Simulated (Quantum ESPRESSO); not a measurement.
# The valence band of H3CF as photoemission sees it, part 5 of 8

Wanted: projected DOS of H3CF, weighted into photoemission and X-ray emission spectra, at several levels of theory.

Quantum ESPRESSO 7.5; DFT, PBE, plane waves, ultrasoft GBRV pseudopotentials, scalar-relativistic (the session's first sound run).

So far. Step 2 (The base run: self-consistent run): At this level the gap is 7.18 eV on the k-mesh of the self-consistent run, which can miss the band edges. Step 5 (The base run: bands): At this level the gap is 7.23 eV on the path.

**6. With LDA: self-consistent run**

This step: DFT, LDA, plane waves, ultrasoft GBRV pseudopotentials, scalar-relativistic (Quantum ESPRESSO 7.5).

The run is repeated with LDA on the same cell, to see how much the levels hang on the functional.

Contents of scf.in:

```
&control
  calculation = 'scf'
  prefix = 'pes'
  outdir = './tmp'
  pseudo_dir = './pp'
  tprnfor = .true.
  tstress = .true.
/
&system
  ibrav = 0
  nat = 20
  ntyp = 3
  ecutwfc = 40.0
  ecutrho = 200.0
  occupations = 'smearing'
  nbnd = 68
  smearing = 'fd'
  degauss = 0.00147
/
&electrons
  conv_thr = 1.2e-07
  mixing_beta = 0.5
  electron_maxstep = 120
/
ATOMIC_SPECIES
F 18.9984 f_lda_v1.4.uspp.F.UPF
C 12.0110 c_lda_v1.2.uspp.F.UPF
H 1.0080 h_lda_v1.4.uspp.F.UPF
CELL_PARAMETERS angstrom
 3.959800000 0.000000000 0.000000000
 0.000000000 7.502300000 0.000000000
 -2.638778853 0.000000000 6.300296375
ATOMIC_POSITIONS crystal
F 0.679800000 0.689700000 0.692300000
F 0.320200000 0.189700000 0.807700000
F 0.320200000 0.310300000 0.307700000
F 0.679800000 0.810300000 0.192300000
C 0.875700000 0.849900000 0.731000000
C 0.124300000 0.349900000 0.769000000
C 0.124300000 0.150100000 0.269000000
C 0.875700000 0.650100000 0.231000000
H 0.732400000 0.940600000 0.791400000
H 0.267600000 0.440600000 0.708600000
H 0.267600000 0.059400000 0.208600000
H 0.732400000 0.559400000 0.291400000
H 0.885000000 0.901300000 0.587600000
H 0.115000000 0.401300000 0.912400000
H 0.115000000 0.098700000 0.412400000
H 0.885000000 0.598700000 0.087600000
H 0.147100000 0.828600000 0.849500000
H 0.852900000 0.328600000 0.650500000
H 0.852900000 0.171400000 0.150500000
H 0.147100000 0.671400000 0.349500000
K_POINTS automatic
6 4 4 0 0 0
```

Started as:

```sh
OMP_NUM_THREADS=1 mpirun -n 4 pw.x -nk 4 -in scf.in > scf.out
```

The log of the run:

```text
[banner, memory and clock lines left out]
Program PWSCF v.7.5 starts

          URL

     Message from routine setup:
     using ibrav=0 with symmetry is DISCOURAGED, use correct ibrav instead

     G-vector sticks info

     bravais-lattice index     =            0
     lattice parameter (alat)  =       7.4829  a.u.
     unit-cell volume          =    1263.0637 (a.u.)^3
     number of atoms/cell      =           20
     number of atomic types    =            3
     number of electrons       =        56.00
     number of Kohn-Sham states=           68
     kinetic-energy cutoff     =      40.0000  Ry
     charge density cutoff     =     200.0000  Ry
     scf convergence threshold =      1.2E-07
     mixing beta               =       0.5000
     number of iterations used =            8  plain     mixing
     Exchange-correlation=  SLA  PZ   NOGX NOGC
                           (   1   1   0   0   0   0   0)

     celldm(1)=   7.482938  celldm(2)=   0.000000  celldm(3)=   0.000000
     celldm(4)=   0.000000  celldm(5)=   0.000000  celldm(6)=   0.000000

     crystal axes: (cart. coord. in units of alat)
               a(1) = (   1.000000   0.000000   0.000000 )
               a(2) = (   0.000000   1.894616   0.000000 )
               a(3) = (  -0.666392   0.000000   1.591064 )

     reciprocal axes: (cart. coord. in units 2 pi/alat)
               b(1) = (  1.000000 -0.000000  0.418834 )
               b(2) = (  0.000000  0.527811 -0.000000 )
               b(3) = (  0.000000  0.000000  0.628510 )

     PseudoPot. # 1 for F  read from file:
     ./pp/f_lda_v1.4.uspp.F.UPF
     Pseudo is Ultrasoft, Zval =  7.0
     Generated by new atomic code, or converted to UPF format
     Using radial grid of  799 points,  4 beta functions with:
                l(1) =   0
                l(2) =   0
                l(3) =   1
                l(4) =   1
     Q(r) pseudized with  8 coefficients,  rinner =    0.950   0.950   0.950

     PseudoPot. # 2 for C  read from file:
     ./pp/c_lda_v1.2.uspp.F.UPF
     Pseudo is Ultrasoft + core correction, Zval =  4.0
     Generated by new atomic code, or converted to UPF format
     Using radial grid of  721 points,  4 beta functions with:
                l(1) =   0
                l(2) =   0
                l(3) =   1
                l(4) =   1
     Q(r) pseudized with  8 coefficients,  rinner =    1.100   1.100   1.100

     PseudoPot. # 3 for H  read from file:
     ./pp/h_lda_v1.4.uspp.F.UPF
     Pseudo is Ultrasoft, Zval =  1.0
     Generated by new atomic code, or converted to UPF format
     Using radial grid of  615 points,  2 beta functions with:
                l(1) =   0
                l(2) =   0
     Q(r) pseudized with  8 coefficients,  rinner =    0.700

     atomic species   valence    mass     pseudopotential
     F                 7.00    18.99840     F ( 1.00)
     C                 4.00    12.01100     C ( 1.00)
     H                 1.00     1.00800     H ( 1.00)

      4 Sym. Ops., with inversion, found ( 2 have fractional translation)

   Cartesian axes

     site n.     atom                  positions (alat units)
         1        F      tau(   1) = (   0.2184569   1.3067166   1.1014938  )
         2        F      tau(   2) = (  -0.2180448   0.3594086   1.2851026  )
         3        F      tau(   3) = (   0.1151512   0.5878993   0.4895705  )
         4        F      tau(   4) = (   0.5516528   1.5352073   0.3059617  )
         5        C      tau(   5) = (   0.3885675   1.6102340   1.1630680  )
         6        C      tau(   6) = (  -0.3881554   0.6629261   1.2235284  )
         7        C      tau(   7) = (  -0.0549594   0.2843818   0.4279963  )
         8        C      tau(   8) = (   0.7217635   1.2316898   0.3675359  )
         9        H      tau(   9) = (   0.2050174   1.7820757   1.2591683  )
        10        H      tau(  10) = (  -0.2046053   0.8347678   1.1274282  )
        11        H      tau(  11) = (   0.1285906   0.1125402   0.3318960  )
        12        H      tau(  12) = (   0.5382134   1.0598481   0.4636361  )
        13        H      tau(  13) = (   0.4934281   1.7076173   0.9349094  )
        14        H      tau(  14) = (  -0.4930160   0.7603094   1.4516871  )
        15        H      tau(  15) = (  -0.1598200   0.1869986   0.6561549  )
        16        H      tau(  16) = (   0.8266241   1.1343065   0.1393772  )
        17        H      tau(  17) = (  -0.4190000   1.5698787   1.3516091  )
        18        H      tau(  18) = (   0.4194120   0.6225708   1.0349873  )
        19        H      tau(  19) = (   0.7526080   0.3247372   0.2394552  )
        20        H      tau(  20) = (  -0.0858040   1.2720451   0.5560770  )

     number of k points=    42  Fermi-Dirac smearing, width (Ry)=  0.0015
                       cart. coord. in units 2pi/alat
        k(    1) = (   0.0000000   0.0000000   0.0000000), wk =   0.0208333
        k(    2) = (   0.0000000   0.0000000   0.1571275), wk =   0.0416667
        k(    3) = (   0.0000000   0.0000000  -0.3142551), wk =   0.0208333
        k(    4) = (   0.0000000   0.1319529   0.0000000), wk =   0.0416667
        k(    5) = (   0.0000000   0.1319529   0.1571275), wk =   0.0833333
        k(    6) = (   0.0000000   0.1319529  -0.3142551), wk =   0.0416667
        k(    7) = (   0.0000000  -0.2639057   0.0000000), wk =   0.0208333
        k(    8) = (   0.0000000  -0.2639057   0.1571275), wk =   0.0416667
        k(    9) = (   0.0000000  -0.2639057  -0.3142551), wk =   0.0208333
        k(   10) = (   0.1666667   0.0000000   0.0698057), wk =   0.0416667
        k(   11) = (   0.1666667   0.0000000   0.2269332), wk =   0.0416667
        k(   12) = (   0.1666667   0.0000000  -0.2444494), wk =   0.0416667
        k(   13) = (   0.1666667   0.0000000  -0.0873218), wk =   0.0416667
        k(   14) = (   0.1666667   0.1319529   0.0698057), wk =   0.0833333
        k(   15) = (   0.1666667   0.1319529   0.2269332), wk =   0.0833333
        k(   16) = (   0.1666667   0.1319529  -0.2444494), wk =   0.0833333
[...]
k(   35) = (  -0.5000000   0.0000000  -0.0522895), wk =   0.0416667
        k(   36) = (  -0.5000000   0.0000000  -0.5236721), wk =   0.0208333
        k(   37) = (  -0.5000000   0.1319529  -0.2094170), wk =   0.0416667
        k(   38) = (  -0.5000000   0.1319529  -0.0522895), wk =   0.0833333
        k(   39) = (  -0.5000000   0.1319529  -0.5236721), wk =   0.0416667
        k(   40) = (  -0.5000000  -0.2639057  -0.2094170), wk =   0.0208333
        k(   41) = (  -0.5000000  -0.2639057  -0.0522895), wk =   0.0416667
[...]
9.3278   9.7908  10.0660  10.0801  10.4572  10.5934  10.7388  11.2467
    12.2262  12.6140  12.8943  13.0759  13.4330  13.7014  14.3981  14.5337
    14.8494  14.8700  15.7309  15.9463  16.0402  16.3169  16.8085  16.8787
    17.3933  17.5544  18.0940  18.2098

          k = 0.0000 0.0000-0.3143 (  5392 PWs)   bands (ev):

[...]
17.3798  17.3798  18.1588  18.1588

          k = 0.0000 0.1320 0.0000 (  5385 PWs)   bands (ev):

[...]
17.2034  17.4331  17.8698  18.0884

          k = 0.0000 0.1320 0.1571 (  5408 PWs)   bands (ev):

[...]
17.0186  17.3182  17.4841  18.5655

          k = 0.0000 0.1320-0.3143 (  5402 PWs)   bands (ev):

[...]
17.4772  17.4772  18.2634  18.2634

          k = 0.0000-0.2639 0.0000 (  5408 PWs)   bands (ev):

[...]
17.4099  17.4099  17.6810  17.6810

          k = 0.0000-0.2639 0.1571 (  5414 PWs)   bands (ev):

[...]
17.5484  17.5484  17.8687  17.8688

          k = 0.0000-0.2639-0.3143 (  5436 PWs)   bands (ev):

[...]
17.4128  17.4128  18.5083  18.5085

          k = 0.1667 0.0000 0.0698 (  5392 PWs)   bands (ev):

[...]
17.4113  17.9820  18.0131  18.5461

          k = 0.1667 0.0000 0.2269 (  5419 PWs)   bands (ev):

[...]
17.4834  18.4200  18.4398  18.5598

          k = 0.1667 0.0000-0.2444 (  5401 PWs)   bands (ev):

[...]
17.5561  17.9366  18.6655  18.8393

          k = 0.1667 0.0000-0.0873 (  5402 PWs)   bands (ev):

[...]
17.6333  17.7248  18.1512  18.2663

          k = 0.1667 0.1320 0.0698 (  5400 PWs)   bands (ev):

[...]
17.2673  17.7062  18.1032  18.3327

          k = 0.1667 0.1320 0.2269 (  5401 PWs)   bands (ev):

[...]
17.7510  17.8154  18.1032  18.6967

          k = 0.1667 0.1320-0.2444 (  5403 PWs)   bands (ev):

[...]
17.6273  18.0559  18.2356  18.5550

          k = 0.1667 0.1320-0.0873 (  5412 PWs)   bands (ev):

[...]
k = 0.1667-0.2639 0.0698 (  5398 PWs)   bands (ev):

[...]
k = 0.1667-0.2639 0.2269 (  5400 PWs)   bands (ev):

[...]
k = 0.1667-0.2639-0.2444 (  5412 PWs)   bands (ev):

[...]
k = 0.1667-0.2639-0.0873 (  5412 PWs)   bands (ev):

[...]
k = 0.3333 0.0000 0.1396 (  5395 PWs)   bands (ev):

[...]
k = 0.3333 0.0000 0.2967 (  5408 PWs)   bands (ev):

[...]
k = 0.3333 0.0000-0.1746 (  5391 PWs)   bands (ev):

[...]
k = 0.3333 0.0000-0.0175 (  5387 PWs)   bands (ev):

[...]
k = 0.3333 0.1320 0.1396 (  5375 PWs)   bands (ev):

[...]
k = 0.3333 0.1320 0.2967 (  5387 PWs)   bands (ev):

[...]
k = 0.3333 0.1320-0.1746 (  5402 PWs)   bands (ev):

[...]
k = 0.3333 0.1320-0.0175 (  5399 PWs)   bands (ev):

[...]
k = 0.3333-0.2639 0.1396 (  5382 PWs)   bands (ev):

[...]
k = 0.3333-0.2639 0.2967 (  5392 PWs)   bands (ev):

[...]
k = 0.3333-0.2639-0.1746 (  5396 PWs)   bands (ev):

[...]
k = 0.3333-0.2639-0.0175 (  5392 PWs)   bands (ev):

[...]
k =-0.5000 0.0000-0.2094 (  5376 PWs)   bands (ev):

[...]
k =-0.5000 0.0000-0.0523 (  5371 PWs)   bands (ev):

[...]
17.6628  18.0856  18.2592  19.0897

          k =-0.5000 0.0000-0.5237 (  5402 PWs)   bands (ev):

[...]
18.0165  18.0165  18.8374  18.8376

          k =-0.5000 0.1320-0.2094 (  5366 PWs)   bands (ev):

[...]
18.0528  18.6005  18.7109  19.1241

          k =-0.5000 0.1320-0.0523 (  5374 PWs)   bands (ev):

[...]
17.9239  18.2705  18.5675  19.0359

          k =-0.5000 0.1320-0.5237 (  5382 PWs)   bands (ev):

[...]
18.3369  18.3369  18.8706  18.8707

          k =-0.5000-0.2639-0.2094 (  5364 PWs)   bands (ev):

[...]
18.1732  18.1732  18.8771  18.8771

          k =-0.5000-0.2639-0.0523 (  5372 PWs)   bands (ev):

[...]
18.0647  18.0647  18.9064  18.9064

          k =-0.5000-0.2639-0.5237 (  5372 PWs)   bands (ev):

   -24.8859 -24.8859 -24.8823 -24.8823 -12.3617 -12.3617 -12.3235 -12.3235
    -7.4689  -7.4689  -7.3632  -7.3632  -7.0915  -7.0915  -7.0857  -7.0857
    -6.8937  -6.8937  -6.8826  -6.8826  -3.5046  -3.5046  -3.4274  -3.4274
    -3.2912  -3.2912  -3.2194  -3.2194   5.0866   5.0866   5.6822   5.6822
     6.6556   6.6556   6.7291   6.7291   7.3768   7.3768   7.6153   7.6153
     9.7448   9.7448  10.0075  10.0075  11.0642  11.0642  11.6560  11.6560
    12.2986  12.2986  12.8259  12.8259  13.5717  13.5717  14.3468  14.3468
    15.7357  15.7357  16.5649  16.5649  16.8427  16.8427  17.3408  17.3408
    18.5079  18.5079  18.8962  18.8963

     the Fermi energy is     2.6514 ev

!    total energy              =    -254.18887532 Ry
     estimated scf accuracy    <          4.1E-09 Ry
     smearing contrib. (-TS)   =       0.00000000 Ry
     internal energy E=F+TS    =    -254.18887532 Ry

     The total energy is F=E-TS. E is the sum of the following terms:
     one-electron contribution =    -189.38893118 Ry
     hartree contribution      =     113.97224673 Ry
     xc contribution           =     -59.12177674 Ry
     ewald contribution        =    -119.65041413 Ry

     convergence has been achieved in   8 iterations

     Forces acting on atoms (cartesian axes, Ry/au):

     atom    1 type  1   force =     0.00553029   -0.00779380   -0.00614432
     atom    2 type  1   force =    -0.00553029   -0.00779380    0.00614432
     atom    3 type  1   force =    -0.00553029    0.00779380    0.00614432
     atom    4 type  1   force =     0.00553029    0.00779380   -0.00614432
     atom    5 type  2   force =    -0.01952973   -0.03714089    0.01319796
     atom    6 type  2   force =     0.01952973   -0.03714089   -0.01319796
     atom    7 type  2   force =     0.01952973    0.03714089   -0.01319796
     atom    8 type  2   force =    -0.01952973    0.03714089    0.01319796
     atom    9 type  3   force =    -0.03695532    0.04159137    0.02082719
     atom   10 type  3   force =     0.03695532    0.04159137   -0.02082719
     atom   11 type  3   force =     0.03695532   -0.04159137   -0.02082719
     atom   12 type  3   force =    -0.03695532   -0.04159137    0.02082719
     atom   13 type  3   force =     0.02209382    0.01190201   -0.05049670
     atom   14 type  3   force =    -0.02209382    0.01190201    0.05049670
     atom   15 type  3   force =    -0.02209382   -0.01190201    0.05049670
     atom   16 type  3   force =     0.02209382   -0.01190201   -0.05049670
     atom   17 type  3   force =     0.02925457   -0.00930760    0.02378503
     atom   18 type  3   force =    -0.02925457   -0.00930760   -0.02378503
     atom   19 type  3   force =    -0.02925457    0.00930760   -0.02378503
     atom   20 type  3   force =     0.02925457    0.00930760    0.02378503

     Total force =     0.202794     Total SCF correction =     0.000109

     Computing stress (Cartesian axis) and pressure

          total   stress  (Ry/bohr**3)                   (kbar)     P=       32.99
   0.00021493   0.00000000  -0.00008622           31.62        0.00      -12.68
   0.00000000   0.00014538   0.00000000            0.00       21.39        0.00
  -0.00008622   0.00000000   0.00031242          -12.68        0.00       45.96

     XML data file, charge density, pseudopotentials, collected wavefunctions

                                        0.00s GPU  (     395 calls)
```

It took 47 s on 4 MPI ranks of Intel Xeon Platinum 8488C (Sapphire Rapids), shared host.

Numbers from this step:

```yaml
free_energy: -3458.4158 eV
fermi_energy: 2.651 eV
pressure: 3.299 GPa
gap_on_the_k_mesh: 6.742 eV
```

At this level the gap is 6.74 eV on the k-mesh of the self-consistent run, which can miss the band edges.

(Continued in part 6 of 8.)

[Logs are printed without paths, hosts, clocks, repeated set-up lines and the standing remarks that a program may print on its own settings, such as how far it seeks lower states.]

[Hosts, paths, dates, database ids (printed as entryN), source tags and the programs' standing remarks are cut or masked in the printed files.]

[Maps of the electrostatic potential energy from the unnamed code leave out the sawtooth potential of an applied field or a dipole correction, so their vacuum need not be flat; work functions include it.]

[Peak lists hold at most the 14 tallest peaks of each spectrum; further lines can be left out.]
